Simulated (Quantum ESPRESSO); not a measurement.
## AlN (F-43m): zone-centre phonons

Aim: the zone-centre modes of AlN (F-43m).

Main program and level: Quantum ESPRESSO 7.5; DFT LDA, scalar-relativistic, plane waves, PseudoDojo norm-conserving pseudopotentials.

## 1. The structure

It takes space group F-43m (No. 216, cubic). Conventional cell: a = 4.368 Å, b = 4.368 Å, c = 4.368 Å, α = 90.00°, β = 90.00°, γ = 90.00°. Nearest to Al lie 4 N at 1.89 Å. Nearest to N lie 4 Al at 1.89 Å. Farther neighbours and most contacts between anions are not listed.

## 2. A probe with smearing

Before anything dear is run, a loose run with smearing shows whether this is a metal and how far the cell is from rest.

Contents of probe.in:

```
&CONTROL
  calculation = 'scf'
  prefix      = 'x'
  outdir      = './tmp'
  pseudo_dir  = './pseudo'
  tprnfor     = .true.
  tstress     = .true.
  verbosity   = 'high'
/
&SYSTEM
  ibrav       = 2
  celldm(1)   = 8.25429937
  nat         = 2
  ntyp        = 2
  ecutwfc     = 92.0
  occupations = 'smearing'
  smearing    = 'gaussian'
  degauss     = 0.01
/
&ELECTRONS
  conv_thr         = 1.0d-07
  mixing_beta      = 0.7
  electron_maxstep = 100
/
ATOMIC_SPECIES
 Al     26.9815  Al.upf
 N      14.0070  N.upf
ATOMIC_POSITIONS crystal
 Al     0.000000000   0.000000000   0.000000000
 N      0.750000000   0.750000000   0.750000000
K_POINTS automatic
 8 8 8 0 0 0
```

Run with:

```sh
> OMP_NUM_THREADS=1 mpirun -n 4 pw.x -nk 4 -in probe.in > probe.out
```

The program printed:

```text
[banners, grids, parts of the stress and lines that vanish by symmetry left out]
Program PWSCF v.7.5
     bravais-lattice index     =            2
     lattice parameter (alat)  =       8.2543  a.u.
[...]
kinetic-energy cutoff     =      92.0000  Ry
     charge density cutoff     =     368.0000  Ry
     scf convergence threshold =      1.0E-07
[...]
Exchange-correlation= SLA  PW   NOGX NOGC
                           (   1   4   0   0   0   0   0)
[...]
24 Sym. Ops. (no inversion) found
[...]
(     0          1          0      )
                  (     0          0          1      )
[...]
(  0.0000000  1.0000000  0.0000000 )
                  (  0.0000000  0.0000000  1.0000000 )
[...]
(     1          0         -1      )
                  (     0          0         -1      )
[...]
(  0.0000000  1.0000000  0.0000000 )
[...]
(    -1          0          1      )
                  (    -1          0          0      )
[...]
(  0.0000000  0.0000000  1.0000000 )
                  (  0.0000000 -1.0000000  0.0000000 )
[...]
number of k points=    29  Gaussian smearing, width (Ry)=  0.0100
[...]
End of self-consistent calculation
[...]
the Fermi energy is     9.0383 ev
!    total energy              =     -25.68365539 Ry
[...]
convergence has been achieved in   9 iterations
[...]
atom    1 type  1   force =     0.00000000    0.00000000   -0.00000000
     atom    2 type  2   force =     0.00000000   -0.00000000    0.00000000
[...]
Total force =     0.000000     Total SCF correction =     0.000000
[...]
total   stress  (Ry/bohr**3)                   (kbar)     P=      -48.28
[...]
XML data file, charge density, pseudopotentials, collected wavefunctions

   JOB DONE.
```

Wall time 3.1 s (4 MPI ranks of Arm Neoverse V1, shared host).

This step gave:

- volume per atom: 10.42 Å³
- pressure: -4.828 GPa
- gap on the k-mesh: 3.258 eV

A gap of 3.3 eV opens on this mesh, so the crystal is taken as an insulator; the start stands at -4.8 GPa.

## 3. Relaxation

The relaxation runs at a cutoff a fifth above that of the response, since stress converges more slowly with the basis than frequencies do. Forces and stress are brought to rest with tight thresholds.

Contents of relax.in:

```
&CONTROL
  calculation   = 'vc-relax'
  prefix        = 'x'
  outdir        = './tmp'
  pseudo_dir    = './pseudo'
  tprnfor       = .true.
  tstress       = .true.
  forc_conv_thr = 2.0d-05
  etot_conv_thr = 1.0d-07
  nstep         = 40
/
&SYSTEM
  ibrav       = 2
  celldm(1)   = 8.25429937
  nat         = 2
  ntyp        = 2
  ecutwfc     = 110
  occupations = 'fixed'
  nbnd        = 6
/
&ELECTRONS
  conv_thr         = 1.0d-11
  mixing_beta      = 0.7
  electron_maxstep = 100
/
&IONS
/
&CELL
  press_conv_thr = 0.2
/
ATOMIC_SPECIES
 Al     26.9815  Al.upf
 N      14.0070  N.upf
ATOMIC_POSITIONS crystal
 Al     0.000000000   0.000000000   0.000000000
 N      0.750000000   0.750000000   0.750000000
K_POINTS automatic
 8 8 8 0 0 0
```

Run with:

```sh
> OMP_NUM_THREADS=1 mpirun -n 4 pw.x -nk 4 -in relax.in > relax.out
```

The program printed:

```text
[banners, grids, parts of the stress and lines that vanish by symmetry left out]
[banner, memory and clock lines left out]
Program PWSCF v.7.5

[...]
kinetic-energy cutoff     =     110.0000  Ry
     charge density cutoff     =     440.0000  Ry
     scf convergence threshold =      1.0E-11
[...]
energy convergence thresh.=      1.0E-07
     force convergence thresh. =      2.0E-05
     press convergence thresh. =      2.0E-01
     Exchange-correlation= SLA  PW   NOGX NOGC
                           (   1   4   0   0   0   0   0)
[...]
24 Sym. Ops. (no inversion) found
[...]
number of k points=    29
[...]
End of self-consistent calculation
[...]
highest occupied, lowest unoccupied level (ev):     6.6468    9.9052
!    total energy              =     -25.68370824 Ry
[...]
convergence has been achieved in  12 iterations
[...]
atom    1 type  1   force =    -0.00000000    0.00000000    0.00000000
     atom    2 type  2   force =     0.00000000    0.00000000    0.00000000
     Total force =     0.000000     Total SCF correction =     0.000000
[...]
total   stress  (Ry/bohr**3)                   (kbar)     P=      -48.38
[...]
number of bfgs steps    =   0
[...]
CELL_PARAMETERS (alat=  8.25429937)
[...]
ATOMIC_POSITIONS (crystal)
Al               0.0000000000       -0.0000000000        0.0000000000
N                0.7500000000        0.7500000000        0.7500000000
[...]
New effective cutoffs (rho, wfc):  445.34  111.81
[...]
End of self-consistent calculation
[...]
highest occupied, lowest unoccupied level (ev):     6.9048   10.1756
!    total energy              =     -25.68426995 Ry
[...]
convergence has been achieved in   9 iterations
[...]
atom    1 type  1   force =    -0.00000000    0.00000000   -0.00000000
     atom    2 type  2   force =     0.00000000   -0.00000000    0.00000000
     Total force =     0.000000     Total SCF correction =     0.000000
[...]
total   stress  (Ry/bohr**3)                   (kbar)     P=        1.35
[...]
number of bfgs steps    =   1
[...]
CELL_PARAMETERS (alat=  8.25429937)
[...]
ATOMIC_POSITIONS (crystal)
Al              -0.0000000000       -0.0000000000        0.0000000000
N                0.7500000000        0.7500000000        0.7500000000
[...]
New effective cutoffs (rho, wfc):  445.14  111.76
[...]
End of self-consistent calculation
[...]
highest occupied, lowest unoccupied level (ev):     6.8978   10.1683
!    total energy              =     -25.68427035 Ry
[...]
convergence has been achieved in   9 iterations
[...]
atom    1 type  1   force =     0.00000000    0.00000000    0.00000000
     atom    2 type  2   force =    -0.00000000   -0.00000000   -0.00000000
     Total force =     0.000000     Total SCF correction =     0.000000
[...]
total   stress  (Ry/bohr**3)                   (kbar)     P=       -0.05
[...]
number of bfgs steps    =   2
[...]
small trust_radius: resetting bfgs history
[...]
CELL_PARAMETERS (alat=  8.25429937)
[...]
ATOMIC_POSITIONS (crystal)
Al              -0.0000000000        0.0000000000        0.0000000000
N                0.7500000000        0.7500000000        0.7500000000
[...]
New effective cutoffs (rho, wfc):  445.15  111.77
[...]
End of self-consistent calculation
[...]
highest occupied, lowest unoccupied level (ev):     6.8980   10.1685
!    total energy              =     -25.68427035 Ry
[...]
convergence has been achieved in   6 iterations
[...]
atom    1 type  1   force =    -0.00000000   -0.00000000   -0.00000000
     atom    2 type  2   force =     0.00000000    0.00000000    0.00000000
     Total force =     0.000000     Total SCF correction =     0.000000
[...]
total   stress  (Ry/bohr**3)                   (kbar)     P=        0.00
[...]
bfgs converged in   4 scf cycles and   3 bfgs steps
[...]
End of BFGS Geometry Optimization
     Final enthalpy           =     -25.6842703519 Ry
     File ./tmp/x.bfgs deleted, as requested
[...]
CELL_PARAMETERS (alat=  8.25429937)
[...]
ATOMIC_POSITIONS (crystal)
Al              -0.0000000000        0.0000000000        0.0000000000
N                0.7500000000        0.7500000000        0.7500000000
[...]
Final scf calculation at the relaxed structure.
[...]
kinetic-energy cutoff     =     110.0000  Ry
     charge density cutoff     =     440.0000  Ry
     scf convergence threshold =      1.0E-13
[...]
press convergence thresh. =      2.0E-01
     Exchange-correlation= SLA  PW   NOGX NOGC
                           (   1   4   0   0   0   0   0)
[...]
24 Sym. Ops. (no inversion) found
[...]
number of k points=    29
[...]
c_bands:  1 eigenvalues not converged
     c_bands:  1 eigenvalues not converged
     c_bands:  1 eigenvalues not converged
[...]
End of self-consistent calculation
[...]
highest occupied, lowest unoccupied level (ev):     6.8980   10.1685
!    total energy              =     -25.68426523 Ry
[...]
convergence has been achieved in  25 iterations
[...]
atom    1 type  1   force =    -0.00000000   -0.00000000   -0.00000000
     atom    2 type  2   force =     0.00000000    0.00000000    0.00000000
     Total force =     0.000000     Total SCF correction =     0.000000
[...]
total   stress  (Ry/bohr**3)                   (kbar)     P=       -0.00
[...]
XML data file, charge density, pseudopotentials, collected wavefunctions
```

Run time: 16 s. Hardware: 4 MPI ranks; 65 s of CPU time.

Step by step:

```csv
step,energy less that of the first step (eV),largest force (eV/Å),pressure (GPa),volume (Å³)
1,0.0000,0.0000,-4.84,20.83
2,-0.0076,0.0000,0.14,20.32
3,-0.0076,0.0000,-0.01,20.34
4,-0.0076,0.0000,0.00,20.34
5,-0.0076,0.0000,0.00,20.34
```

```csv
"conventional cell, symmetrised",before,after,change
a (Å),4.368,4.333,-0.8 %
b (Å),4.368,4.333,-0.8 %
c (Å),4.368,4.333,-0.8 %
volume (Å³/atom),10.42,10.17,-2.4 %
```

Final coordinates:

```cif
data_structure
_symmetry_space_group_name_H-M 'P 1'
_symmetry_Int_Tables_number 1
_cell_length_a 3.0639
_cell_length_b 3.0639
_cell_length_c 3.0639
_cell_angle_alpha 60.000
_cell_angle_beta 60.000
_cell_angle_gamma 60.000
_cell_volume 20.34
loop_
_atom_site_label
_atom_site_type_symbol
_atom_site_fract_x
_atom_site_fract_y
_atom_site_fract_z
_atom_site_occupancy
Al1 Al 0.00000 0.00000 0.00000 1
N2 N 0.75000 0.75000 0.75000 1
```

The last row of the table of steps is pw.x's closing run on a basis chosen anew for the final cell, so its energy can jump.

This step gave:

| Item | Value |
| --- | --- |
| volume per atom | 10.17 Å³ |
| pressure | 0 GPa |
| gap on the k-mesh | 3.271 eV |

The volume changes by -2.4 % from the cell with which this run began.

## 4. Ground state

Perturbation theory inherits every error of the wavefunctions, so the threshold is set near the limit of the arithmetic. With a gap, occupations are fixed, which also allows the response to an electric field.

Contents of scf.in:

```
&CONTROL
  calculation = 'scf'
  prefix      = 'x'
  outdir      = './tmp'
  pseudo_dir  = './pseudo'
  tprnfor     = .true.
  tstress     = .true.
/
&SYSTEM
  ibrav       = 2
  celldm(1)   = 8.18817556
  nat         = 2
  ntyp        = 2
  ecutwfc     = 92.0
  occupations = 'fixed'
  nbnd        = 6
/
&ELECTRONS
  conv_thr         = 1.0d-12
  mixing_beta      = 0.7
  electron_maxstep = 100
/
ATOMIC_SPECIES
 Al     26.9815  Al.upf
 N      14.0070  N.upf
ATOMIC_POSITIONS crystal
 Al     0.000000000   0.000000000   0.000000000
 N      0.750000000   0.750000000   0.750000000
K_POINTS automatic
 8 8 8 0 0 0
```

Run with:

```sh
> OMP_NUM_THREADS=1 mpirun -n 4 pw.x -nk 4 -in scf.in > scf.out
```

The program printed:

```text
[banners, grids, parts of the stress and lines that vanish by symmetry left out]
[banner, memory and clock lines left out]
Program PWSCF v.7.5

[...]
kinetic-energy cutoff     =      92.0000  Ry
     charge density cutoff     =     368.0000  Ry
     scf convergence threshold =      1.0E-12
[...]
Exchange-correlation= SLA  PW   NOGX NOGC
                           (   1   4   0   0   0   0   0)
[...]
24 Sym. Ops. (no inversion) found
[...]
number of k points=    29
[...]
End of self-consistent calculation
[...]
highest occupied, lowest unoccupied level (ev):     6.8981   10.1686
!    total energy              =     -25.68421127 Ry
[...]
convergence has been achieved in  15 iterations
[...]
atom    1 type  1   force =     0.00000000    0.00000000    0.00000000
     atom    2 type  2   force =     0.00000000    0.00000000    0.00000000
     Total force =     0.000000     Total SCF correction =     0.000000
[...]
total   stress  (Ry/bohr**3)                   (kbar)     P=        0.17
[...]
XML data file, charge density, pseudopotentials, collected wavefunctions
```

Elapsed: 3.9 s, on 4 MPI ranks.

Read from the output:

```
pressure          : 0.017 GPa
gap on the k-mesh : 3.270 eV
```

The cell stands at 0.017 GPa, close enough for phonons.

(Part 1 of 2 ends here.)

[Host names and launcher messages were left out of these logs when they were recorded.]

[Logs are printed without paths, hosts, clocks, repeated set-up lines and the standing remarks that a program may print on its own settings, such as how far it seeks lower states.]

[Hosts, paths, dates, database ids (printed as entryN), source tags and the programs' standing remarks are cut or masked in the printed files.]
